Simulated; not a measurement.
# How Cs2CdCl4 absorbs and reflects light

Wanted: where Cs2CdCl4 starts to absorb, how strongly, and its refractive index.

Method: DFT, PBE, plane-wave PAW, default files, scalar-relativistic, independent-particle optical response without local fields.

**1. The starting structure**

The structure is tetragonal, space group I4/mmm (No. 139). Conventional cell: a = 5.260 Å, b = 5.260 Å, c = 16.880 Å, α = 90.00°, β = 90.00°, γ = 90.00°. Cs has 9 Cl at 3.51 to 3.72 Å nearest. Nearest to Cd lie 6 Cl at 2.52 to 2.63 Å. Cl has 2 Cd at 2.63 Å and 4 Cs at 3.57 Å nearest. Nearest to Cl lie 1 Cd at 2.52 Å and 5 Cs at 3.51 to 3.72 Å. Farther neighbours and most contacts between anions are not listed.

**2. Ground state and bands**

First the ground state: is it a metal or has it a gap?

This step: DFT, PBE, plane-wave PAW, default files, scalar-relativistic, ground state.

input.yaml reads:

```yaml
crystal:
  lattice:
    - [-2.63, 2.63, 8.44]
    - [2.63, -2.63, 8.44]
    - [2.63, 2.63, -8.44]
  atoms:
    - { symbol: Cs, position: [0.643, 0.643, 0.0] }
    - { symbol: Cs, position: [0.357, 0.357, 0.0] }
    - { symbol: Cd, position: [0.0, 0.0, 0.0] }
    - { symbol: Cl, position: [0.0, 0.5, 0.5] }
    - { symbol: Cl, position: [0.5, 0.0, 0.5] }
    - { symbol: Cl, position: [0.851, 0.851, 0.0] }
    - { symbol: Cl, position: [0.149, 0.149, 0.0] }
kpoints:
  mp_grid: { grid: [6, 6, 6] }
  band_path:
    path:
      - [[0.0, 0.0, 0.0], [-0.5, 0.5, 0.0], [-0.5, 0.5, -0.04855082], [-0.27427541, 0.27427541, -0.27427541], [0.0, 0.0, 0.0], [0.5, 0.5, -0.5], [0.27427541, 0.72572459, -0.72572459], [0.0, 0.5, -0.5], [-0.25, 0.75, -0.25], [0.04855082, 0.95144918, -0.5], [0.5, 0.5, -0.5]]
      - [[-0.5, 0.5, 0.0], [-0.25, 0.75, -0.25]]
    npoints: 5
scf:
  occupations: { method: fermi_dirac, width: 0.05 }
  n_extra_bands: 11
hamiltonian:
  xc: pbe
  pseudopotentials: { kind: paw }
output:
  forces: true
  stress: true
  populations: true
  write_bands: true
  write_density: true
  write_potential: true
  elf: true
  volumetric_format: npy
```

Command:

```bash
$ dft run input.yaml --threads 4 --pin off --max-ram 8192MiB --backend cpu --events-out ev --progress --plain --runs-dir out
```

Numbers of over 12 decimals in the logs are rounded to 6 here.

The log of the run:

```text
basis.fft_grid_basis auto: the FFT boxes are laid along the combinations [[1, -1, 0], [0, 1, 0], [1, 0, 1]] of the cell's own vectors, 7.439, 9.223 and 5.260 Å long. The dense box has 50×64×36 points. Along the cell's own vectors, as sized, it would have 64×64×64, 2.28 times as many. Of the 16 symmetry operations that the crystal satisfies within crystal.symmetry.tolerance (time reversal apart; of a slab, those that  [...]
scf.n_extra_bands = 11 over 33 filled bands (N_el = 66.0): the run solves 44 bands
Engine: dft, x86_64-unknown-linux-gnu
Pseudopotentials: kind: paw
Pseudopotential: Cs, paw, valence charge 9, recommended cutoff 420 eV (normal), Cs.paw
Pseudopotential: Cd, paw, valence charge 20, recommended cutoff 420 eV (normal), Cd.paw
Pseudopotential: Cl, paw, valence charge 7, recommended cutoff 420 eV (normal), Cl.paw
Functional definition: PBE
  parameter kappa = 0.804
  parameter beta = 0.066725
  exchange = pbe_x(kappa = kappa, mu = beta*pi^2/3)
  correlation = pbe_c(beta = beta)
Crystal: 7 atoms, lattice volume = 233.515 Å³
Basis set: ecut = 420 eV, 4589 PW (Γ), FFT grids on a1−a2, a2, a1+a3, exchange–correlation on 100×128×72 points (8 copies of the dense FFT grid, shifted against one another)
Bands: 44, of which v1, the nominal top of the filled ones, is band 33 counted from 1 (32 counted from 0)
Symmetry: 16 space group operations
Space group: I4/mmm (ITA 139), of the structure as read, at distance tolerance 6.2e-5 Å
k-points: 30 of 216
Non-local potential: Cs, projectors of the file, l = 0: 3, l = 1: 2, l = 2: 2, l = 3: 2
Non-local potential: Cd, projectors of the file, l = 0: 3, l = 1: 2, l = 2: 2, l = 3: 1
Non-local potential: Cl, projectors of the file, l = 0: 2, l = 1: 2, l = 2: 2
PAW form: soft (Blöchl's): semilocal exchange-correlation on the pseudo side does not see the compensation charge
PAW one-centre angular grid: Cs, 194 points (default); XC on 64 Gauss nodes
PAW one-centre angular grid: Cd, 590 points (default); XC on 64 Gauss nodes
PAW one-centre angular grid: Cl, 110 points (default); XC on 64 Gauss nodes
Initial density: superposition of atomic densities (neutral atoms: chi_scale 0, normalization atom), corrected by the library's trained network
Initial wavefunctions: pseudopotential atomic-orbital guess
Functional: x = pbe(κ = 0.804, μ = 0.219515), c = pbe(β = 0.066725)
SCF iter   1: F=—  HF=-23925.446030 eV  |F-HF|=—  |Δ(HF+E_count)|=         —  Δρ=3.59e-4  dr2=4.19e-4  ethr=1.77e-3  ⟨swp⟩=8.6  Hψ=6445  notcnv=0  defer=22
preconditioner: auto → Resta (q_TF=auto, 2.210 Å⁻¹)  ε∞=3.0  [insulator: Δε(μ)=3.375 eV  Ē_g=13.234 eV  σ=0.050 eV  W_gap=1.00  n_scr=32 (ndim 8)  ℏωp=18.5 eV  f_vac=0.123  D(μ)=0.00/eV (n_scr^D=0)  ε∞_Penn≈3.0]
SCF iter   2: F=—  HF=-23925.447993 eV  |F-HF|=—  |Δ(HF+E_count)|=   1.96e-3  Δρ=2.61e-4  dr2=2.23e-4  ethr=6.35e-7  ⟨swp⟩=3.1  Hψ=3004  notcnv=0  defer=62
SCF iter   3: F=—  HF=-23925.448007 eV  |F-HF|=—  |Δ(HF+E_count)|=   1.45e-5  Δρ=1.08e-4  dr2=3.44e-5  ethr=3.39e-7  ⟨swp⟩=2.0  Hψ=1532  notcnv=0  defer=62
SCF iter   4: F=—  HF=-23925.447970 eV  |F-HF|=—  |Δ(HF+E_count)|=   3.66e-5  Δρ=2.24e-5  dr2=1.61e-6  ethr=5.22e-8  ⟨swp⟩=2.0  Hψ=1963  notcnv=0  defer=62
SCF iter   5: F=—  HF=-23925.447972 eV  |F-HF|=—  |Δ(HF+E_count)|=   1.05e-6  Δρ=9.26e-6  dr2=2.25e-7  ethr=2.44e-9  ⟨swp⟩=2.0  Hψ=1772  notcnv=0  defer=62
SCF iter   6: F=-23925.447972 eV  HF=-23925.447972 eV  |F-HF|=1.30e-8  |Δ(HF+E_count)|=   3.82e-8  Δρ=3.24e-6  dr2=2.31e-8  ethr=1.52e-10  ⟨swp⟩=15.2  Hψ=10013  notcnv=0
SCF 1 converged in 6 iterations: F = -23925.447972 eV  dr2 = 2.31e-8
  greatest PAW one-centre occupation: 1.000 electrons in one spin orbital (limit 2), on the Cd atom at site 2 (counted from 0), in its partial waves of l = 0
NSCF: frozen V_eff on 57 k-points
SCF converged after 6 iterations
Free energy (F): -23925.447972 eV
Harris-Foulkes:  -23925.447972 eV  (|F-HF|=1.30e-8)
Internal energy: -23925.447972 eV  (E = F + TS)
E sigma→0 (E₀):  -23925.447972 eV
Fermi energy:    4.615661 eV
--- Per-component energies (eV) ---
  E_band       = -728.622859
  E_kinetic    = 1437.703085
  E_local      = -7450.277480  (includes V_loc(G=0)·N_el)
  E_nonlocal   = 209.688835
  E_hartree    = 3305.866125
  E_xc         = -956.196396
  E_vxc        = -965.654643  (∫ρ·V_xc dr)
  E_paw        = -16855.709014  (= ΣΔE_a)
  E_vpaw       = -571.826221  (= ΣTr[D̂ρ^β])
  E_aug_tail   = 0.000370  (compensation charges beyond the density's cutoff)
  E_ewald      = -3616.523498
  E_smearing   = -0.000000  (= −TS)
  E_closure    = 0.000000  (closes the sum)
  Σ components = -23925.447972   (vs F -23925.447972, Δ=0.00e0)
--- Forces (eV/Å), atoms counted from 1 ---
  atom   1  Cs    -0.00000000    -0.00000000    -0.03053436
  atom   2  Cs    -0.00000000    -0.00000000     0.03053436
  atom   3  Cd    -0.00000000    -0.00000000    -0.00000000
  atom   4  Cl     0.00000000     0.00000000    -0.00000000
  atom   5  Cl     0.00000000     0.00000000    -0.00000000
  atom   6  Cl     0.00000000    -0.00000000    -0.60656309
  atom   7  Cl    -0.00000000    -0.00000000     0.60656309
  max |Σ_I F_I| component: 1.71e-18 eV/Å
--- Stress (GPa, compression-positive) ---
        1.600854       0.000000       0.000000
        0.000000       1.600854       0.000000
       -0.000000      -0.000000       2.332523
  P = ⅓ Tr σ = 1.8447 GPa (18.447 kbar)
--- Band table (eV; the first three rows and the last of 30) ---
  k-point 0: bands = [... 29 lower, 2.0907, 2.1880, 2.2763, 2.2763, 6.2492, 8.1341, 9.0464, 9.3163, ... 7 higher]
  k-point 1: bands = [... 29 lower, 2.2109, 2.2119, 2.3248, 2.3611, 6.8588, 8.6069, 9.0176, 9.8037, ... 7 higher]
  k-point 2: bands = [... 29 lower, 2.3360, 2.4228, 2.5372, 2.5782, 8.1920, 8.9600, 9.1533, 9.8952, ... 7 higher]
  k-point 29: bands = [... 29 lower, 2.1038, 2.1038, 2.2905, 2.2905, 6.5410, 8.3619, 8.5094, 9.1575, ... 7 higher]
--- Löwdin populations: 7 sites ---
  site symbol       q [e]
     0     Cs      8.2174
     1     Cs      8.2174
     2     Cd     18.6178
     3     Cl      7.6622
     4     Cl      7.6622
     5     Cl      7.6651
     6     Cl      7.6651
  spilling = 0.004437 (of n_electrons = 66.000000)
```

Wall time 13 s (4 threads of Intel Xeon Platinum 8488C (Sapphire Rapids), shared host); peak memory 0.92 GiB.

The column dr2 measures how far the density is from self-consistency, as an energy; F and HF (Harris–Foulkes) agree once it is small.

This step gave:

| Item | Value |
| --- | --- |
| free energy | -23925.4480 eV |
| Fermi energy | 4.616 eV |
| gap by band count | 3.387 eV |
| electrons | 66 |
| symmetry operations | 16 |
| pressure | 1.845 GPa |
| gap on the k-mesh | 3.387 eV |
| volume | 233.5 Å³ |
| gap on the path | 3.387 eV |
| least direct gap on the path | 3.973 eV |

There is a gap, 3.39 eV on the path, so no carriers' term is needed. The cell is left with a pressure of 1.8 GPa and forces up to 0.61 eV/Å, as it stands unrelaxed at this level.

Electronic bands along the path, in eV, zero at the Fermi level; v1 is the highest filled band, c1 the lowest empty one:

```csv
point,v4,v3,v2,v1,c1,c2,c3,c4
Γ,-2.52,-2.43,-2.34,-2.34,1.63,3.52,4.43,4.70
0.40 of the way,-2.37,-2.35,-2.26,-2.24,2.48,4.13,4.42,5.39
X,-2.15,-2.14,-1.87,-1.75,3.86,4.62,4.72,4.85
0.60 of the way,-2.16,-2.14,-1.87,-1.77,3.88,4.56,4.75,4.80
Y,-2.17,-2.14,-1.88,-1.80,3.91,4.50,4.62,4.88
0.60 of the way,-2.41,-2.40,-2.16,-1.85,3.67,4.46,4.53,5.46
S,-2.54,-2.52,-2.14,-1.85,3.46,4.61,4.68,5.62
0.60 of the way,-2.59,-2.41,-2.32,-2.22,2.20,3.98,4.46,5.12
Γ,-2.52,-2.43,-2.34,-2.34,1.63,3.52,4.43,4.70
0.40 of the way,-2.52,-2.51,-2.33,-2.33,1.75,3.56,4.14,4.75
Z,-2.51,-2.51,-2.33,-2.33,1.93,3.75,3.89,4.54
0.40 of the way,-2.56,-2.37,-2.31,-2.24,2.22,3.94,4.16,4.87
S1,-2.54,-2.52,-2.14,-1.85,3.46,4.61,4.68,5.62
0.60 of the way,-2.53,-2.52,-2.14,-1.86,3.55,4.54,4.77,5.63
N,-2.53,-2.51,-2.14,-1.86,3.57,4.51,4.79,5.61
0.60 of the way,-2.28,-2.20,-2.16,-1.85,4.11,4.32,4.38,5.00
P,-2.19,-2.15,-1.88,-1.75,4.10,4.10,4.74,5.05
0.40 of the way,-2.16,-2.15,-1.88,-1.76,3.95,4.30,4.74,4.99
Y1,-2.17,-2.14,-1.88,-1.80,3.91,4.50,4.62,4.88
0.40 of the way,-2.30,-2.24,-2.17,-2.08,3.11,4.14,4.54,5.24
Z,-2.51,-2.51,-2.33,-2.33,1.93,3.75,3.89,4.54
jump to X,-2.15,-2.14,-1.87,-1.75,3.86,4.62,4.72,4.85
0.40 of the way,-2.15,-2.15,-1.87,-1.75,3.90,4.43,4.73,5.06
P,-2.19,-2.15,-1.88,-1.75,4.10,4.10,4.74,5.05
```

Valence density in the ac plane of the conventional cell at fractional y = 0.000, with atoms of Cs and Cd and Cl within 0.2 Å of it. It is the smooth field of the valence electrons, not physical close to the nuclei.

Ten steps, logarithmic in the rise over the least value, from '0' (0 e/Å³) to '9' (17 e/Å³), each cell a mean:
```
974223444421368
321001222110123
443100000001234
354200000001344
442100000000234
110000000000001
111000000000011
443100000001234
134210000001342
433100000001234
110011333210011
000024544431000
000023444421000
221001222110112
343200000001344
234210000001343
332100000001233
110000000000001
111000000000011
443100000001244
354200000001344
432100000000134
431111333211124
985224444432379
```

Electrostatic potential energy in the ac plane of the conventional cell at fractional y = 0.000, with atoms of Cs and Cd and Cl within 0.2 Å of it. With pseudopotentials it is smooth inside the atoms' cores, unlike the true potential.

Ten even steps from '_' (-41 eV) to '@' (9 eV), each cell a mean:
```
--==**%%@@##::....++%%@@##++--
##%%@@@@@@@@@@@@@@@@@@@@@@%%##
--++%%@@@@@@@@@@@@@@@@@@@@##==
____**@@@@@@@@@@@@@@@@@@%%::__
==**%%@@@@@@@@@@@@@@@@@@@@##++
@@@@@@@@@@@@@@@@@@@@@@@@@@@@@@
%%%%@@@@@@@@@@@@@@@@@@@@@@%%%%
====**%%@@@@@@@@@@@@@@%%##++==
======##@@@@@@@@@@@@@@%%++====
==++**%%@@@@@@@@@@@@@@@@##++==
%%%%@@@@@@@@%%####@@@@@@@@@@%%
@@@@@@@@@@**..____--%%@@@@@@@@
@@@@@@@@@@##::....++%%@@@@@@@@
##%%%%@@@@@@@@@@@@@@@@@@@@%%##
====++%%@@@@@@@@@@@@@@%%**====
======##@@@@@@@@@@@@@@%%++====
==++##%%@@@@@@@@@@@@@@@@##**++
@@@@@@@@@@@@@@@@@@@@@@@@@@@@@@
@@@@@@@@@@@@@@@@@@@@@@@@@@@@@@
::==%%@@@@@@@@@@@@@@@@@@@@**--
__..**@@@@@@@@@@@@@@@@@@%%--__
++##@@@@@@@@@@@@@@@@@@@@@@%%**
**##%%@@@@@@%%####@@@@@@@@##**
::--++%%%%**..____--%%%%##==--
```

**3. Spectrum**

With the density converged, the vertical transitions are summed over the zone.

This step: DFT, PBE, plane-wave PAW, default files, scalar-relativistic, independent-particle optical response without local fields.

input.yaml, the sections that differ from step 2:

```yaml
kpoints:
  mp_grid: { grid: [6, 6, 6] }
scf:
  occupations: { method: fixed }
output:
  optics:
    e_range: [0, 14]
    de: 0.05
    sigma: 0.15
    nscf_kmesh: { grid: [6, 6, 6] }
    bands: { spectra_wanted_up_to: 14 }
# crystal, hamiltonian: as in step 2
```

The log of the run:

```text
[...]
Crystal: 7 atoms, lattice volume = 233.515 Å³
Basis set: ecut = 420 eV, 4589 PW (Γ), FFT grids on a1+a3, a2+a3, a3
Bands: 40, of which v1, the nominal top of the filled ones, is band 33 counted from 1 (32 counted from 0)
Symmetry: 16 space group operations
[...]
k-points: 30 of 216
[...]
SCF iter   1: F=—  HF=-23925.446201 eV  |F-HF|=—  |Δ(HF+E_count)|=         —  Δρ=3.38e-4  dr2=3.54e-4  ethr=1.77e-3  ⟨swp⟩=5.5  Hψ=4151  notcnv=0  defer=123
[...]
SCF iter   9: F=-23925.448053 eV  HF=-23925.448053 eV  |F-HF|=3.64e-12  |Δ(HF+E_count)|=  8.37e-11  Δρ=2.53e-8  dr2=2.40e-12  ethr=1.00e-12  ⟨swp⟩=13.4  Hψ=6163  notcnv=0
SCF 1 converged in 9 iterations: F = -23925.448053 eV  dr2 = 2.40e-12
[...]
NSCF: frozen V_eff on 30 k-points
[...]
output.optics: what the bands over the 97 summed would add to eps1, eps2 and the energy-loss function is held between a lower and an upper bound (7 Lanczos steps). eps1, eps2 and their loss function (loss_summed_bands) are given on every row as the summed bands alone make them. Along an axis, on a row where the two bounds hold the loss function to about 1 % of the greater of itself and 0.5 % of |1/eps|, its cell (loss_completed) is given, with the completed eps1 and eps2 that it is formed of (a cell that is left empty reads nan in the table and null in the record). The two bounds hold it so along every axis on all 281 rows up to 14.000 eV. [rest of the remark cut]
SCF converged after 9 iterations
Free energy (F): -23925.448053 eV
[...]
Internal energy: -23925.448053 eV  (E = F + TS)
E sigma→0 (E₀):  -23925.448053 eV
Fermi energy:    2.861965 eV
[...]
--- Band table (eV; the first three rows and the last of 30) ---
  k-point 0: bands = [... 29 lower, 2.0908, 2.1880, 2.2763, 2.2763, 6.2492, 8.1341, 9.0464, 9.3164, ... 3 higher]
  k-point 1: bands = [... 29 lower, 2.2109, 2.2120, 2.3248, 2.3612, 6.8587, 8.6069, 9.0176, 9.8037, ... 3 higher]
  k-point 2: bands = [... 29 lower, 2.3361, 2.4229, 2.5371, 2.5782, 8.1920, 8.9600, 9.1533, 9.8952, ... 3 higher]
  k-point 29: bands = [... 29 lower, 2.1039, 2.1039, 2.2905, 2.2905, 6.5410, 8.3620, 8.5095, 9.1575, ... 3 higher]
```

Run time: 60 s. Hardware: 4 threads; peak memory 2.5 GiB.

Numbers from this step:

```
electronic dielectric constant ε∞, mean over x, y and z (by symmetry where fewer were run) : 3.201
absorption onset, first axis (α over 10⁴ cm⁻¹, or the direct gap if that lies higher)      : 3.973 eV
main peak of Im epsilon, first axis                                                        : 8.349 eV
least direct gap on the mesh                                                               : 3.973 eV
bands summed                                                                               : 97
spectra valid up to                                                                        : 19.79 eV
program's estimate of the k-sum error in Im epsilon                                        : 0.35 %
electrons in the f-sum                                                                     : 43.46
```

The Im ε has structure finer than the step of the table below, so its rows give means over 0.5 eV, whole bins alone (the curve runs from 0 to 14 eV). Peaks (eV: height): E ∥ x or y 6.30: 2.99, 8.35: 4.40, 12.25: 3.68, 13.75: 3.93; E ∥ z 6.25: 3.70, 7.75: 3.96, 12.30: 3.75, 13.20: 3.27.

Table of Im ε by photon energy; means over each step:

```
photon energy (eV)  E ∥ x or y   E ∥ z
               3.5      3.3e-4  9.0e-5
               4.0       0.289   0.235
               4.5        1.15   0.789
               5.0        1.22   0.707
               5.5        1.07   0.836
               6.0        1.99    2.42
               6.5        2.54    2.94
               7.0        2.12    2.93
               7.5        2.80    3.57
               8.0        3.42    3.38
               8.5        3.86    2.98
               9.0        2.95    3.05
               9.5        2.73    2.74
              10.0        1.94    2.38
              10.5        1.78    2.20
              11.0        2.13    2.59
              11.5        2.41    2.60
              12.0        3.33    2.86
              12.5        2.97    3.10
              13.0        2.36    2.87
              13.5        3.50    3.17
```

Table of Re ε by photon energy:

```csv
photon energy (eV),E ∥ x or y,E ∥ z
0.0,3.19,3.21
0.5,3.20,3.22
1.0,3.23,3.25
1.5,3.27,3.29
2.0,3.34,3.35
2.5,3.44,3.45
3.0,3.59,3.58
3.5,3.84,3.81
4.0,4.49,4.37
4.5,4.36,4.20
5.0,3.88,4.15
5.5,4.11,4.92
6.0,4.80,5.55
6.5,3.26,3.53
7.0,3.63,4.00
7.5,3.98,3.34
8.0,3.32,2.06
8.5,1.65,2.36
9.0,1.69,1.72
9.5,1.11,1.54
10.0,1.34,1.54
10.5,1.87,1.79
11.0,2.26,1.82
11.5,2.26,1.44
12.0,2.10,2.00
12.5,0.516,0.463
13.0,1.53,1.43
13.5,1.70,0.532
14.0,0.378,0.190
```

The refractive index n and extinction k by photon energy:

```csv
photon energy (eV),"n, E ∥ x or y","k, E ∥ x or y","n, E ∥ z","k, E ∥ z"
0,1.79,0,1.79,0
1,1.80,0,1.80,0
2,1.83,0,1.83,0
3,1.89,0,1.89,0
4,2.12,0.0515,2.09,0.0407
5,1.99,0.307,2.05,0.171
6,2.23,0.419,2.40,0.468
7,1.98,0.530,2.12,0.688
8,1.99,0.799,1.72,0.951
9,1.58,0.906,1.61,0.940
10,1.36,0.714,1.48,0.809
11,1.64,0.665,1.58,0.816
12,1.75,0.976,1.64,0.831
13,1.46,0.773,1.53,0.950
14,1.45,1.31,1.25,1.17
```

Values under 1 per cm are given as 1. The absorption coefficient by photon energy:

```csv
photon energy (eV),E ∥ x or y (1/cm),E ∥ z (1/cm)
0.0,1,1
0.5,1,1
1.0,1,1
1.5,1,1
2.0,1,1
2.5,1,1
3.0,1,1
3.5,1,1
4.0,20897,16513
4.5,1.3e5,91745
5.0,1.6e5,86691
5.5,1.4e5,85445
6.0,2.5e5,2.8e5
6.5,4.3e5,4.5e5
7.0,3.8e5,4.9e5
7.5,5.1e5,6.5e5
8.0,6.5e5,7.7e5
8.5,9.9e5,7.2e5
9.0,8.3e5,8.6e5
9.5,9.4e5,8.6e5
10.0,7.2e5,8.2e5
10.5,6.3e5,7.4e5
11.0,7.4e5,9.1e5
11.5,8.3e5,1.0e6
12.0,1.2e6,1.0e6
12.5,1.4e6,1.5e6
13.0,1.0e6,1.3e6
13.5,1.5e6,1.6e6
14.0,1.9e6,1.7e6
```

The loss function −Im 1/ε at q → 0 has structure finer than the step of the table below, so its rows give means over 0.5 eV, whole bins alone (the curve runs from 0 to 14 eV). Peaks (eV: height): E ∥ x or y 9.75: 0.374, 12.70: 0.380; E ∥ z 10.15: 0.302, 11.55: 0.298, 12.65: 0.368.

Table of loss function −Im 1/ε at q → 0 by energy loss; means over each step:

```csv
energy loss (eV),E ∥ x or y,E ∥ z
3.5,2.0e-5,5.7e-6
4.0,0.0136,0.0120
4.5,0.0574,0.0431
5.0,0.0727,0.0394
5.5,0.0583,0.0325
6.0,0.0751,0.0678
6.5,0.137,0.128
7.0,0.120,0.121
7.5,0.121,0.150
8.0,0.149,0.209
8.5,0.212,0.210
9.0,0.257,0.243
9.5,0.313,0.277
10.0,0.351,0.298
10.5,0.273,0.272
11.0,0.230,0.253
11.5,0.222,0.283
12.0,0.216,0.242
12.5,0.323,0.309
13.0,0.310,0.295
13.5,0.234,0.306
```

At chosen wavelengths:

```
wavelength (nm)  n xy   k xy  R (%) xy     1/α xy   n z    k z  R (%) z      1/α z
            800  1.81  0.000       8.3  over 1 mm  1.82  0.000      8.4  over 1 mm
            633  1.83  0.000       8.5  over 1 mm  1.83  0.000      8.6  over 1 mm
            450  1.87  0.000       9.2  over 1 mm  1.87  0.000      9.2  over 1 mm
            405  1.90  0.000       9.6  over 1 mm  1.90  0.000      9.6  over 1 mm
            365  1.94  0.000      10.3  over 1 mm  1.94  0.000     10.2  over 1 mm
            308  2.13  0.064      13.1     383 nm  2.10  0.053     12.6     462 nm
            193  1.98  0.700      15.5      22 nm  2.02  0.757     16.6      20 nm
```

Rows near the edge hang on the gap, which this functional as a rule makes too small, and phonon-assisted absorption is left out.

Through 1 µm of it, D65 light comes out colourless (x = 0.314, y = 0.330; 84 % transmitted).

The f-sum over the summed bands holds 43.5 of the cell's 66 electrons outside the frozen cores, 20 of which lie in bands more than 12 eV below the Fermi level, whose transitions come at higher energies. Up to 14 eV the strength has a mean oscillator energy of 9.2 eV, and these transitions give 80 % of ε∞ − 1 along x; the rest comes from higher ones.

(Continued in part 2 of 2.)

[Logs are printed without paths, hosts, clocks, repeated set-up lines and the standing remarks that a program may print on its own settings, such as how far it seeks lower states.]

[Hosts, paths, dates, database ids (printed as entryN), source tags and the programs' standing remarks are cut or masked in the printed files.]
